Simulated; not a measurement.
# Quasiparticle gap of Te2Mo (layers cut from the bulk crystal), part 2 of 2

Aim: the quasiparticle gap of Te2Mo (layers cut from the bulk crystal), starting from PBEsol.

PBEsol, then G0W0 on it, plane waves, PAW. Known limits of the many-body steps: not at the basis limit; coarse mesh for a sheet; no spin-orbit coupling.

So far. Step 3 (Bands along the symmetry lines): The gap is indirect, with the least direct gap 0.11 eV higher.

## 4. The quasiparticle correction

Now the one-shot GW correction: screening in the RPA, then the self-energy of the levels asked for. This step takes PAW set soft_1 files.

This step: G0W0 on PBEsol, plane waves, PAW; PAW set soft_1.

Input file input.yaml:

```yaml
crystal:
  lattice:
    - [3.4443672281, 0.0, 0.0]
    - [-1.722183614, 2.9829095195, 0.0]
    - [0.0, 0.0, 30.5]
  atoms:
    - { symbol: Te, position: [0.3333333333, 0.6666666667, 0.4404721639] }
    - { symbol: Mo, position: [0.6666666667, 0.3333333333, 0.5] }
    - { symbol: Te, position: [0.3333333333, 0.6666666667, 0.5595278361] }
  periodic: [true, true, false]
kpoints:
  mp_grid: { grid: [6, 6, 1] }
hamiltonian:
  xc: pbesol
  pseudopotentials: { kind: paw, paw: { folder: soft_1 }, xc_functional: pbe }
scf:
  occupations: { method: fixed }
  convergence: { dr2_threshold: 1.0e-10 }
gw:
  n_empty_bands: 416
  ecut_chi: 70.0
  qp_bands: [v2, c2]
  qp_kpoints: band_edges
  screening: { model: contour_deformation }
```

Launch:

```bash
dft run input.yaml --threads 2 --pin off --max-ram 73728MiB --backend cuda --events-out ev --progress --plain --runs-dir out --devices 1 --max-vram 13GiB
```

Numbers of over 12 decimals in the logs are rounded to 6 here.

Log:

```text
GPUs: using 1 of 1 available (devices: 1).
[...]
GPU FFT provider: cuFFT
GPU libraries: cuBLAS 13.8.2, cuFFT 12.4.0, cuSOLVER 12.3.4
Crystal: 3 atoms, lattice volume = 313.364 Å³
Basis set: ecut = 420 eV, 6089 PW (Γ)
Bands: 28, of which v1, the nominal top of the filled ones, is band 23 counted from 1 (22 counted from 0)
Symmetry: 12 space group operations
[...]
k-points: 7 of 36 (time reversal used)
[...]
GPU buffer pool allocated for 124416 grid points (all kernels)
[...]
SCF iter   1: F=—  HF=-18702.205843 eV  |F-HF|=—  |Δ(HF+E_count)|=         —  Δρ=2.38e-2  dr2=2.41e0  ethr=3.10e-3  ⟨swp⟩=7.7  Hψ=1012  notcnv=0  defer=19
[...]
SCF iter  14: F=-18701.469908 eV  HF=-18701.469908 eV  |F-HF|=2.91e-11  |Δ(HF+E_count)|=  2.18e-11  Δρ=3.36e-8  dr2=3.84e-12  ethr=1.00e-12  ⟨swp⟩=19.0  Hψ=1286  notcnv=0
SCF 1 converged in 14 iterations: F = -18701.469908 eV  dr2 = 3.84e-12
[...]
NSCF: frozen V_eff on 7 k-points
the band table was solved once the SCF had ended and its energy, with any forces and stress, was formed, with the checks that follow a solve (1263 applications of the Hamiltonian). They found nothing against the state; the energy, forces and stress were not computed again (output.eigenvalues in the input reference)
[...]
G₀W₀ screening: q 1/7
[... further progress lines ...]
SCF converged after 14 iterations
Free energy (F): -18701.469908 eV
[...]
Internal energy: -18701.469908 eV  (E = F + TS)
E sigma→0 (E₀):  -18701.469908 eV
Fermi energy:    -4.883841 eV
[...]
--- Band table (eV; the first three rows and the last of 7) ---
  k-point 0: bands = [... 19 lower, -6.4570, -5.6453, -5.6453, -5.5899, -1.4516 (-1.4516°), -1.4516 (-1.4516°), -1.1557, -1.1557, ... 1 higher]
  k-point 1: bands = [... 19 lower, -6.1185, -6.1148, -5.7204, -5.6155, -2.8107, -2.5074, -1.9307, -1.2177, ... 1 higher]
  k-point 2: bands = [... 19 lower, -6.8611, -6.4914, -5.9756, -5.3579, -3.4008, -2.9336, -2.1076, -1.0161, ... 1 higher]
  k-point 6: bands = [... 19 lower, -8.0624, -7.8254, -6.7353, -4.8838, -3.5644, -3.1097, -2.1077, -0.4674, ... 1 higher]
  ° read free of the cell's end (the report's vacuum.weakly_bound_levels)
--- G₀W₀: contour deformation, 7 samples at zero and on the imaginary axis and 2 off it, 36 q-points, 416 empty bands' worth ---
  eigenvalues of the whole cell's RPA ε∞ on this k-mesh (on a slab, of 1 + 4πα/V) = 1.1997, 5.2322, 5.2322; static W/v taken at q = 0 is 0.395828
  bands read: the sum over 439 bands ends inside a degenerate multiplet in 1 slot, whose members it reads at an even weight; the widest, k=0: bands 439 to 440 (counted from 1) at 1/2 each
  gw.qp_kpoints: band_edges: 7 of 7 stored k-points solved, in 1 pass; an edge of the gap read off the rows below is read off those points alone
    ik  band        ε_KS         Σx   Σc(E_QP)       V_xc       Z   E_QP_lin       E_QP  E_QP is
     0    22     -5.6453   -19.9231     0.9125   -19.2006  0.7073    -5.4564    -5.4553  root
     0    23     -5.5899   -17.7924     0.8980   -16.9369  0.6986    -5.5474    -5.5473  root
     0    24     -1.4516   -12.5629    -3.9051   -17.0093  0.6989    -0.8918    -0.9102  root
     0    25     -1.4516   -12.5629    -3.9051   -17.0093  0.6989    -0.8918    -0.9102  root
     1    22     -5.7204   -16.5728     1.2808   -15.0904  0.7272    -5.9235    -5.9221  root
     1    23     -5.6155   -18.2228     0.9073   -17.3884  0.6970    -5.5426    -5.5425  root
     1    24     -2.8107   -12.4075    -3.7008   -16.6440  0.7090    -2.2592    -2.2750  root
     1    25     -2.5074   -13.2527    -3.7719   -17.6833  0.7196    -1.8270    -1.8487  root
     2    22     -5.9756   -17.8301     1.1282   -16.7442  0.6894    -5.9334    -5.9332  root
     2    23     -5.3579   -18.1999     1.0321   -17.1825  0.7110    -5.3433    -5.3433  root
     2    24     -3.4008   -13.4751    -3.8174   -17.9132  0.7019    -2.7627    -2.7802  root
     2    25     -2.9336   -14.3815    -3.6856   -18.6874  0.6989    -2.2931    -2.3132  root
     3    22     -5.7104   -16.7642     1.0696   -15.6002  0.7099    -5.8051    -5.8047  root
     3    23     -4.9679   -16.7549     0.9360   -15.7039  0.7315    -5.0833    -5.0829  root
     3    24     -3.2331   -16.1327    -3.9620   -20.8557  0.6855    -2.4428    -2.4720  root
     3    25     -2.9964   -14.3436    -4.2923   -19.3038  0.6839    -2.3012    -2.3286  root
     4    22     -5.7294   -16.5620     1.4391   -14.8703  0.7279    -5.9844    -5.9820  root
     4    23     -5.4112   -18.9988     0.9828   -18.1289  0.6966    -5.2987    -5.2983  root
     4    24     -3.6127   -12.8084    -3.4026   -16.7703  0.7148    -3.0412    -3.0534  root
     4    25     -2.8791   -14.0280    -3.9983   -18.6502  0.6932    -2.2330    -2.2552  root
     5    22     -6.4780   -17.5198     1.7826   -15.5425  0.7043    -6.6747    -6.6727  root
     5    23     -5.1468   -17.8162     0.6637   -17.2249  0.7042    -5.0745    -5.0742  root
     5    24     -3.3362   -14.2046    -3.7577   -18.5963  0.6981    -2.6838    -2.7022  root
     5    25     -2.8545   -15.4764    -4.3605   -20.5550  0.6780    -2.1019    -2.1364  root
     6    22     -6.7353   -18.4342     1.9551   -16.3458  0.6885    -6.8696    -6.8686  root
     6    23     -4.8838   -18.1479     0.3640   -17.9328  0.6991    -4.7356    -4.7350  root
     6    24     -3.5644   -15.2623    -3.8522   -19.8208  0.6934    -2.8362    -2.8581  root
     6    25     -3.1097   -12.9089    -3.6953   -17.2428  0.7179    -2.4541    -2.4712  root
```

The job ended after 17 s (1 × NVIDIA H100 80GB HBM3 (shared by 6 runs) with 2 threads of AMD EPYC 7R13 (Zen 3), shared host; peak memory 1.7 GiB; 21 s of CPU time).

This step gave:

- bands summed: 439
- plane waves in the screening matrix: 431
- q-points in the mesh: 36
- G0W0 gap on the mesh: 1.682 eV
- k of the valence top: 0.3333, 0.3333, 0
- k of the conduction bottom: 0.1667, 0.1667, 0
- starting gap on the mesh: 1.271 eV
- Z at the valence top: 0.6991
- Z at the conduction bottom: 0.7148
- least direct G0W0 gap on the computed points: 1.877 eV

The gap on the mesh goes from 1.27 eV to 1.68 eV, a correction of +0.41 eV. Between the two edge states, bare exchange in place of the xc potential would open the gap by 4.18 eV, and correlation takes back 3.77 eV. The start differs from the 1.21 eV found before because this mesh misses an edge.

Limits: finite bands, cutoff and mesh; coarse mesh for a sheet; no spin-orbit coupling. v1 is the top filled band, c1 the lowest empty one. The levels before and after the correction (eV, zero at the valence-band top of each column):

```csv
,conduction bottom,valence top
Kohn-Sham,1.27,0.00
G0W0,1.68,0.00
```

```csv
,level,occupation,energy (eV)
Kohn-Sham,(0.167 0.167 0) v2,2,-0.846
Kohn-Sham,(0.167 0.167 0) v1,2,-0.527
Kohn-Sham,(0.167 0.167 0) c1,0,1.271
Kohn-Sham,(0.167 0.167 0) c2,0,2.005
Kohn-Sham,(0.333 0.333 0) v2,2,-1.851
Kohn-Sham,(0.333 0.333 0) v1,2,0.000
Kohn-Sham,(0.333 0.333 0) c1,0,1.319
Kohn-Sham,(0.333 0.333 0) c2,0,1.774
G0W0,(0.167 0.167 0) v2,2,-1.247
G0W0,(0.167 0.167 0) v1,2,-0.563
G0W0,(0.167 0.167 0) c1,0,1.682
G0W0,(0.167 0.167 0) c2,0,2.480
G0W0,(0.333 0.333 0) v2,2,-2.134
G0W0,(0.333 0.333 0) v1,2,0.000
G0W0,(0.333 0.333 0) c1,0,1.877
G0W0,(0.333 0.333 0) c2,0,2.264
```

How the two edges are built up, in eV (the quasiparticle level is the starting level plus Σx plus Σc less Vxc):

```csv
run,edge,start,Σx,Σc,Vxc,Z,QP
G0W0,valence top,-4.88,-18.15,0.36,-17.93,0.70,-4.74
G0W0,conduction bottom,-3.61,-12.81,-3.40,-16.77,0.71,-3.05
```

The mesh misses an edge: the PBEsol gap is 1.27 eV on it and 1.21 eV over path and its own mesh together. Taking the shift of +0.41 eV as rigid gives 1.62 eV for the zone.

## 5. Spin-orbit coupling

The many-body steps leave out spin-orbit coupling, so its effect is taken from a two-component run, with twice the bands.

This step: DFT, PBEsol with spin-orbit coupling, plane waves, PAW; PAW set soft_1.

Input file input.yaml:

```yaml
crystal:
  lattice:
    - [3.4443672281, 0.0, 0.0]
    - [-1.722183614, 2.9829095195, 0.0]
    - [0.0, 0.0, 30.5]
  atoms:
    - { symbol: Te, position: [0.3333333333, 0.6666666667, 0.4404721639] }
    - { symbol: Mo, position: [0.6666666667, 0.3333333333, 0.5] }
    - { symbol: Te, position: [0.3333333333, 0.6666666667, 0.5595278361] }
  periodic: [true, true, false]
kpoints:
  mp_grid: { grid: [6, 6, 1] }
  band_path:
    path:
      - [0.0, 0.0, 0.0]
      - [0.5, 0.0, 0.0]
      - [0.3333333333, 0.3333333333, 0.0]
      - [0.2, 0.2, 0.0]
    npoints: 1
hamiltonian:
  xc: pbesol
  pseudopotentials: { kind: paw_fr, paw: { folder: soft_1 }, xc_functional: pbe }
scf:
  occupations: { method: fermi_dirac, width: 0.02 }
  n_extra_bands: 10
magnetization:
  noncollinear: true
  spin_orbit: true
output:
  eigenvalues: true
  forces: true
  stress: true
  write_density: true
  write_potential: true
  elf: true
  volumetric_format: npy
```

Log:

```text
[...]
GPUs: using 1 of 1 available (devices: 1).
[...]
non-collinear run that drives no moment, with spin-orbit: no starting moment large enough to seed its density (crystal.atoms[].spin), no starting occupations that ask for one, no magnetisation constraint and no magnetic field, so the semilocal B_xc is pinned to zero
[...]
GPU FFT provider: cuFFT
GPU libraries: cuBLAS 13.8.2, cuFFT 12.4.0, cuSOLVER 12.3.4
Crystal: 3 atoms, lattice volume = 313.364 Å³
Basis set: ecut = 420 eV, 6089 PW (Γ), exchange–correlation on 48×48×432 points (8 copies of the dense FFT grid, shifted against one another)
Bands: 56, of which v1, the nominal top of the filled ones, is band 46 counted from 1 (45 counted from 0)
Symmetry: 12 space group operations + 12 with time reversal
[...]
k-points: 7 of 36 (time reversal used)
Projection manifold: j_resolved (fully-relativistic pseudo-atomic orbitals)
[...]
GPU buffer pool allocated for 124416 grid points (all kernels)
[...]
SCF iter   1: F=—  HF=-18708.642104 eV  |F-HF|=—  |Δ(HF+E_count)|=         —  Δρ=2.38e-2  dr2=2.43e0  dr2_m=0.00e0 (ungated)  ethr=3.10e-3  |M|=0.00e0 ∫|m|=0.00e0 μB  |m|>n=0.0e0 m-floor=0.0e0 τ_xc=0.0e0  β_m=0.30  ⟨swp⟩=20.3  Hψ=3078  notcnv=0
[...]
spin=Noncollinear: Resta preconditioning applied to the charge; magnetization (m_x, m_y, m_z) channels mix plain (no charge-response kernel on spin).
[...]
SCF converged after 9 iterations
Magnetization: |M| = 0.0000 μB,  M = (+0.0000, +0.0000, +0.0000) μB
Absolute magnetization: 0.0000 μB (∫|m|)
  site 0: m = (+0.0000, +0.0000, +0.0000) μB, |m| = 0.0000 μB  (R = 1.11 Å)
  site 1: m = (+0.0000, +0.0000, +0.0000) μB, |m| = 0.0000 μB  (R = 1.11 Å)
  site 2: m = (+0.0000, +0.0000, +0.0000) μB, |m| = 0.0000 μB  (R = 1.11 Å)
Free energy (F): -18707.911015 eV
[...]
Internal energy: -18707.911015 eV  (E = F + TS)
E sigma→0 (E₀):  -18707.911015 eV
Fermi energy:    -4.207315 eV
[...]
--- Forces (eV/Å), atoms counted from 1 ---
  atom   1  Te     0.00000000     0.00000000    -0.10179690
  atom   2  Mo    -0.00000000    -0.00000000     0.00000000
  atom   3  Te    -0.00000000     0.00000000     0.10179690
  max |Σ_I F_I| component: 4.16e-17 eV/Å
--- 2D stress c σ (N/m, compression-positive) ---
        1.810302      -0.000000       0.000000
       -0.000000       1.810302       0.000000
        0.000000       0.000000       0.000000
  P = ½ c Tr σ = 1.8103 N/m
--- Band table (eV; the first three rows and the last of 7) ---
  k-point 0: bands = [... 42 lower, -5.5157, -5.5157, -5.4807, -5.4807, -1.8064 (-1.8064°), -1.8064 (-1.8064°), -1.4895 (-1.4895°), -1.4895 (-1.4895°), ... 6 higher]
  k-point 1: bands = [... 42 lower, -5.7034, -5.7034, -5.5278, -5.5278, -2.8289, -2.8289, -2.5212, -2.5212, ... 6 higher]
  k-point 2: bands = [... 42 lower, -5.9568, -5.9568, -5.3191, -5.3191, -3.3832, -3.3832, -2.9283, -2.9283, ... 6 higher]
  k-point 6: bands = [... 42 lower, -6.7380, -6.7106, -4.9714, -4.7558, -3.5731, -3.5349, -3.1225, -3.0518, ... 6 higher]
  ° read free of the cell's end (the report's vacuum.weakly_bound_levels)
```

It took 6.5 s on 1 × NVIDIA H100 80GB HBM3 (shared by 6 runs) with 2 threads; peak memory 1.2 GiB.

This step gave:

```yaml
gap: 1.092 eV
valence_top_at: K
conduction_bottom_at: k = (0.200, 0.200, 0.000)
least_direct_gap: 1.183 eV
cell_height: 30.50 Å
thickness_between_outer_atoms: 3.631 Å
ionisation_potential_top_face: 4.756 eV
electron_affinity_top_face: 3.663 eV
```

The gap stands −0.12 eV against PBEsol.

With spin-orbit coupling the PBEsol gap goes from 1.209 eV to 1.092 eV, a change of −0.117 eV, read at the same corners and edge points and on the mesh. Added to the G0W0 gap, 1.619 eV (1.682 eV on the mesh, less 0.062 eV for edges off it), it gives 1.503 eV.

## 6. Summary of results

```json
{
  "PBEsol gap": "1.21 eV, indirect",
  "G0W0 gap on the mesh": "1.68 eV, from k = (0.333, 0.333, 0.000) to k = (0.167, 0.167, 0.000)",
  "G0W0 gap over the zone (rigid shift)": "1.62 eV",
  "with the spin-orbit change": "1.50 eV",
  "GW settings": "6×6×1 mesh, 416 empty bands, screening to 70 eV, PAW set soft_1 files",
  "known limits": "not at the basis limit; coarse mesh for a sheet"
}
```

G0W0 changes the gap by +0.41 eV, from 1.27 eV to 1.68 eV on the mesh: the valence edge shifts by +0.15 eV and the conduction edge by +0.56 eV on the run's own scale; in a sheet such absolute shifts are far from their band limit. Z is 0.70 and 0.71 at the edges. The GW step took 17 s, about 2.2 times the 7.8 s of the PBEsol step. The run is at finite bands, cutoff and mesh; with a second rung (189 bands and 38 eV gave 1.65 eV, 439 bands and 70 eV 1.68 eV), a line in one over the bands estimates the limit at 1.70 eV on this mesh. The mesh in the plane is coarse for a sheet; gap and any exciton binding can still move on denser ones.

[Paths, hosts, dates, memory and timing lines, banners, echoed tables and standing remarks are left out of the program output.]

[Logs are printed without paths, hosts, clocks, repeated set-up lines and the standing remarks that a program may print on its own settings, such as how far it seeks lower states.]

[Runs of the session that timed out or met a known fault of the program may be left out.]

[Cells called generated may have been cut or substituted from an entry of the Crystallography Open Database or the Materials Project.]

[Hosts, paths, dates, database ids (printed as entryN), source tags and the programs' standing remarks are cut or masked in the printed files.]
